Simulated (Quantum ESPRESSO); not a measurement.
# Collinear magnetic orders of RbFeF3 with Quantum ESPRESSO

A self-consistent run ends on one state, which hangs on the start. Several orders of RbFeF3 are started in Quantum ESPRESSO and their energies compared.

Method: PBE with U = 4.5 eV on Fe d (ortho-atomic projectors); plane waves with GBRV 1.5 PBE potentials, no spin-orbit coupling, in Quantum ESPRESSO 7.5.

## Step 1: The starting structure

It takes space group Pm-3m (No. 221, cubic). Conventional cell: a = 4.221 Å, b = 4.221 Å, c = 4.221 Å, α = 90.00°, β = 90.00°, γ = 90.00°. Nearest to Rb lie 12 F at 2.98 Å. Nearest to Fe lie 6 F at 2.11 Å. F has 2 Fe at 2.11 Å and 4 Rb at 2.98 Å nearest. Farther neighbours and most contacts between anions are not listed.

The cell comes from Materials Project 2023-11-01, a database of computed structures, and need not be the stable phase.

## Step 2: Run 1, typed as ferro +

The signs are those of the starting moments on the seeded atoms, the atoms that are given a moment.

File pw.in:

```
&CONTROL
  calculation = 'scf'
  prefix = 'pwscf'
  outdir = './tmp'
  pseudo_dir = './pseudo'
  disk_io = 'nowf'
/
&SYSTEM
  ibrav = 0
  celldm(1) = 8
  nat = 5
  ntyp = 3
  ecutwfc = 40
  ecutrho = 280
  nbnd = 34
  occupations = 'smearing'
  smearing = 'fd'
  degauss = 0.00367493
  nspin = 2
  starting_magnetization(1) = 0
  starting_magnetization(2) = 0.25
  starting_magnetization(3) = 0
/
&ELECTRONS
  conv_thr = 1d-08
  electron_maxstep = 150
  mixing_beta = 0.3
/
ATOMIC_SPECIES
Rb     85.4678 rb_pbe_v1.uspp.F.UPF
Fe     55.8450 fe_pbe_v1.5.uspp.F.UPF
F      18.9984 f_pbe_v1.4.uspp.F.UPF
CELL_PARAMETERS alat
   0.9969947006972    0.0000000000000    0.0000000000000
   0.0000000000000    0.9969947006972    0.0000000000000
   0.0000000000000    0.0000000000000    0.9969947006972
ATOMIC_POSITIONS crystal
Rb      0.0000000000    0.0000000000    0.0000000000
Fe      0.5000000000    0.5000000000    0.5000000000
F       0.0000000000    0.5000000000    0.5000000000
F       0.5000000000    0.0000000000    0.5000000000
F       0.5000000000    0.5000000000    0.0000000000
K_POINTS automatic
6 6 6 0 0 0
HUBBARD {ortho-atomic}
U Fe-3d 4.5000
```

On the command line:

```bash
$ OMP_NUM_THREADS=1 mpirun -n 4 pw.x -nk 4 -in pw.in > pw.out
```

Log:

```text
Program PWSCF v.7.5 starts

     Message from routine setup:
     using ibrav=0 with symmetry is DISCOURAGED, use correct ibrav instead

     K-points division:     npool     =       4
     Subspace diagonalization in iterative solution of the eigenvalue problem:

     G-vector sticks info
     --------------------
     sticks:   dense  smooth     PW     G-vecs:    dense   smooth      PW
     Sum        1425     805    241                40243    17269    2945

     Using Slab Decomposition

     bravais-lattice index     =            0
     lattice parameter (alat)  =       8.0000  a.u.
     unit-cell volume          =     507.3977 (a.u.)^3
     number of atoms/cell      =            5
     number of atomic types    =            3
     number of electrons       =        46.00
     number of Kohn-Sham states=           34
     kinetic-energy cutoff     =      40.0000  Ry
     charge density cutoff     =     280.0000  Ry
     scf convergence threshold =      1.0E-08
     mixing beta               =       0.3000
     number of iterations used =            8  plain     mixing
     Exchange-correlation=  SLA  PW   PBX  PBC
                           (   1   4   3   4   0   0   0)
     Hubbard projectors: ortho-atomic
     Hubbard parameters of DFT+U (Dudarev formulation) in eV:
     U(Fe-3d) =  4.5000

     Internal variables: lda_plus_u =T, lda_plus_u_kind = 0

     Internal variables: orbital_resolved =F, hub_pot_fix =F, apply_U = F

     celldm(1)=   8.000000  celldm(2)=   0.000000  celldm(3)=   0.000000
     celldm(4)=   0.000000  celldm(5)=   0.000000  celldm(6)=   0.000000

     crystal axes: (cart. coord. in units of alat)
               a(1) = (   0.996995   0.000000   0.000000 )
               a(2) = (   0.000000   0.996995   0.000000 )
               a(3) = (   0.000000   0.000000   0.996995 )

     reciprocal axes: (cart. coord. in units 2 pi/alat)
               b(1) = (  1.003014  0.000000  0.000000 )
               b(2) = (  0.000000  1.003014  0.000000 )
               b(3) = (  0.000000  0.000000  1.003014 )

     PseudoPot. # 1 for Rb read from file:
     rb_pbe_v1.uspp.F.UPF
     Pseudo is Ultrasoft + core correction, Zval =  9.0
     Generated by new atomic code, or converted to UPF format
     Using radial grid of  881 points,  6 beta functions with:
                l(1) =   0
                l(2) =   0
                l(3) =   1
                l(4) =   1
                l(5) =   2
                l(6) =   2
     Q(r) pseudized with  8 coefficients,  rinner =    1.900   1.900   1.900
                                                       1.900   1.900

     PseudoPot. # 2 for Fe read from file:
     fe_pbe_v1.5.uspp.F.UPF
     Pseudo is Ultrasoft + core correction, Zval = 16.0
     Generated by new atomic code, or converted to UPF format
     Using radial grid of  861 points,  6 beta functions with:
                l(1) =   0
                l(2) =   0
                l(3) =   1
                l(4) =   1
                l(5) =   2
                l(6) =   2
     Q(r) pseudized with  8 coefficients,  rinner =    1.000   1.000   1.000
                                                       1.000   1.000

     PseudoPot. # 3 for F  read from file:
     f_pbe_v1.4.uspp.F.UPF
     Pseudo is Ultrasoft, Zval =  7.0
     Generated by new atomic code, or converted to UPF format
     Using radial grid of  799 points,  4 beta functions with:
                l(1) =   0
                l(2) =   0
                l(3) =   1
                l(4) =   1
     Q(r) pseudized with  8 coefficients,  rinner =    0.950   0.950   0.950

     atomic species   valence    mass     pseudopotential
     Rb                9.00    85.46780     Rb( 1.00)
     Fe               16.00    55.84500     Fe( 1.00)
     F                 7.00    18.99840     F ( 1.00)

     Starting magnetic structure
     atomic species   magnetization
     Rb              0.000
     Fe              0.250
     F               0.000

     48 Sym. Ops., with inversion, found

   Cartesian axes

     site n.     atom                  positions (alat units)
         1        Rb     tau(   1) = (   0.0000000   0.0000000   0.0000000  )
         2        Fe     tau(   2) = (   0.4984974   0.4984974   0.4984974  )
         3        F      tau(   3) = (   0.0000000   0.4984974   0.4984974  )
         4        F      tau(   4) = (   0.4984974   0.0000000   0.4984974  )
         5        F      tau(   5) = (   0.4984974   0.4984974   0.0000000  )

     number of k points=    20  Fermi-Dirac smearing, width (Ry)=  0.0037
                       cart. coord. in units 2pi/alat
        k(    1) = (   0.0000000   0.0000000   0.0000000), wk =   0.0046296
        k(    2) = (   0.0000000   0.0000000   0.1671691), wk =   0.0277778
        k(    3) = (   0.0000000   0.0000000   0.3343381), wk =   0.0277778
        k(    4) = (   0.0000000   0.0000000  -0.5015072), wk =   0.0138889
        k(    5) = (   0.0000000   0.1671691   0.1671691), wk =   0.0555556
        [... 15 further k-points ...]

     Dense  grid:    40243 G-vectors     FFT dimensions: (  45,  45,  45)

     Smooth grid:    17269 G-vectors     FFT dimensions: (  36,  36,  36)

     Check: negative core charge=   -0.000019
     Generating pointlists ...
     new r_m :   0.2908 (alat units)  2.3264 (a.u.) for type    1
     new r_m :   0.2056 (alat units)  1.6450 (a.u.) for type    2
     new r_m :   0.2056 (alat units)  1.6450 (a.u.) for type    3

     Initial potential from superposition of free atoms

     starting charge      44.4945, renormalised to      46.0000

     negative rho (up, down):  3.748E-02 3.749E-02

     STARTING HUBBARD OCCUPATIONS:

     =================== HUBBARD OCCUPATIONS ===================
     ------------------------ ATOM    2 ------------------------
     Tr[ns(  2)] (up, down, total) =   5.00000  0.00000  5.00000
     Atomic magnetic moment for atom   2 =   5.00000
     [... lines left out ...]
     Number of occupied Hubbard levels =    5.0000

     Atomic wfc used for Hubbard projectors are orthogonalized

     Starting wfcs are   35 randomized atomic wfcs

     Self-consistent Calculation

     iteration #  1     ecut=    40.00 Ry     beta= 0.30
     Davidson diagonalization with overlap
     ethr =  1.00E-02,  avg # of iterations =  4.0

     =================== HUBBARD OCCUPATIONS ===================
     ------------------------ ATOM    2 ------------------------
     Tr[ns(  2)] (up, down, total) =   4.95894  0.94107  5.90001
     Atomic magnetic moment for atom   2 =   4.01787
     [... lines left out ...]
     Number of occupied Hubbard levels =    5.9000

     Threshold (ethr) on eigenvalues was too large:
     Diagonalizing with lowered threshold

     Davidson diagonalization with overlap
     ethr =  3.50E-04,  avg # of iterations =  2.2

     negative rho (up, down):  3.680E-02 3.680E-02

     total energy              =    -449.53969007 Ry
     estimated scf accuracy    <       0.17132649 Ry

     total magnetization       =     4.24 Bohr mag/cell
     absolute magnetization    =     4.24 Bohr mag/cell

     iteration #  2     ecut=    40.00 Ry     beta= 0.30
     Davidson diagonalization with overlap
     ethr =  3.72E-04,  avg # of iterations =  2.6

     negative rho (up, down):  3.659E-02 3.659E-02

     total energy              =    -449.57605501 Ry
     estimated scf accuracy    <       0.05064996 Ry

     total magnetization       =     4.00 Bohr mag/cell
     absolute magnetization    =     4.01 Bohr mag/cell

     iteration #  3     ecut=    40.00 Ry     beta= 0.30
     Davidson diagonalization with overlap
     ethr =  1.10E-04,  avg # of iterations =  2.0

     negative rho (up, down):  3.644E-02 3.643E-02

     total energy              =    -449.57850724 Ry
     estimated scf accuracy    <       0.01902689 Ry

     total magnetization       =     4.00 Bohr mag/cell
     absolute magnetization    =     4.01 Bohr mag/cell

     [... further iterations left out ...]

     iteration #  8     ecut=    40.00 Ry     beta= 0.30
     Davidson diagonalization with overlap
     ethr =  9.66E-09,  avg # of iterations =  2.3

     negative rho (up, down):  3.656E-02 3.655E-02

     total energy              =    -449.58142009 Ry
     estimated scf accuracy    <       0.00000204 Ry

     total magnetization       =     4.00 Bohr mag/cell
     absolute magnetization    =     4.03 Bohr mag/cell

     iteration #  9     ecut=    40.00 Ry     beta= 0.30
     Davidson diagonalization with overlap
     ethr =  4.43E-09,  avg # of iterations =  2.5

     negative rho (up, down):  3.655E-02 3.655E-02

     total energy              =    -449.58142093 Ry
     estimated scf accuracy    <       0.00000015 Ry

     total magnetization       =     4.00 Bohr mag/cell
     absolute magnetization    =     4.03 Bohr mag/cell

     iteration # 10     ecut=    40.00 Ry     beta= 0.30
     Davidson diagonalization with overlap
     ethr =  3.25E-10,  avg # of iterations =  2.2

     negative rho (up, down):  3.655E-02 3.655E-02

     total energy              =    -449.58142113 Ry
     estimated scf accuracy    <       0.00000003 Ry

     total magnetization       =     4.00 Bohr mag/cell
     absolute magnetization    =     4.03 Bohr mag/cell

     iteration # 11     ecut=    40.00 Ry     beta= 0.30
     Davidson diagonalization with overlap
     ethr =  6.00E-11,  avg # of iterations =  2.0

     negative rho (up, down):  3.656E-02 3.655E-02

     Magnetic moment per site  (integrated on atomic sphere of radius R)
     atom   1 (R=0.291)  charge=  7.3419  magn= -0.0020
     atom   2 (R=0.206)  charge= 13.4070  magn=  3.5359
     atom   3 (R=0.206)  charge=  6.7007  magn=  0.0624
     atom   4 (R=0.206)  charge=  6.7007  magn=  0.0624
     atom   5 (R=0.206)  charge=  6.7007  magn=  0.0624

     End of self-consistent calculation

     =================== HUBBARD OCCUPATIONS ===================
     ------------------------ ATOM    2 ------------------------
     Tr[ns(  2)] (up, down, total) =   4.96976  1.15534  6.12510
     Atomic magnetic moment for atom   2 =   3.81442
     [... lines left out ...]
     Number of occupied Hubbard levels =    6.1251

     [... lines left out ...]
     the Fermi energy is     8.5443 ev

!    total energy              =    -449.58142129 Ry
     estimated scf accuracy    <          2.8E-09 Ry
     smearing contrib. (-TS)   =      -0.00293547 Ry
     internal energy E=F+TS    =    -449.57848582 Ry

     The total energy is F=E-TS. E is the sum of the following terms:
     one-electron contribution =    -285.32642554 Ry
     hartree contribution      =     164.55231223 Ry
     xc contribution           =     -70.64741489 Ry
     ewald contribution        =    -258.29256115 Ry
     Hubbard energy            =       0.13560353 Ry

     total magnetization       =     4.00 Bohr mag/cell
     absolute magnetization    =     4.03 Bohr mag/cell

     convergence has been achieved in  11 iterations

=------------------------------------------------------------------------------=
   JOB DONE.
=------------------------------------------------------------------------------=
```

Elapsed: 12 s, on 4 MPI ranks of Intel Xeon Platinum 8559C (Emerald Rapids), shared host; peak memory 0.49 GiB; 47 s of CPU time.

Spin moment in the atom's sphere by atom:

| atom | spin moment in the atom's sphere (μB) |
| --- | --- |
| Rb1 | 0.00 |
| Fe2 | 3.54 |
| F3 | 0.06 |
| F4 | 0.06 |
| F5 | 0.06 |

Numbers from this step:

```
smearing term TS       : 0.03994 eV
magnetization          : 4 μB
absolute magnetization : 4.031 μB
final state            : ferromagnetic
```

[end of part 1 of 3]

[Logs and program files are shortened in this print: banners, set-up blocks, solver, clock and traceback lines can be left out without a mark of their own.]

[Logs are printed without paths, hosts, clocks, repeated set-up lines and the standing remarks that a program may print on its own settings, such as how far it seeks lower states.]

[Hosts, paths, dates, database ids (printed as entryN), source tags and the programs' standing remarks are cut or masked in the printed files.]

[Where a cell is said to come from a database of computed structures, the database is the Materials Project.]
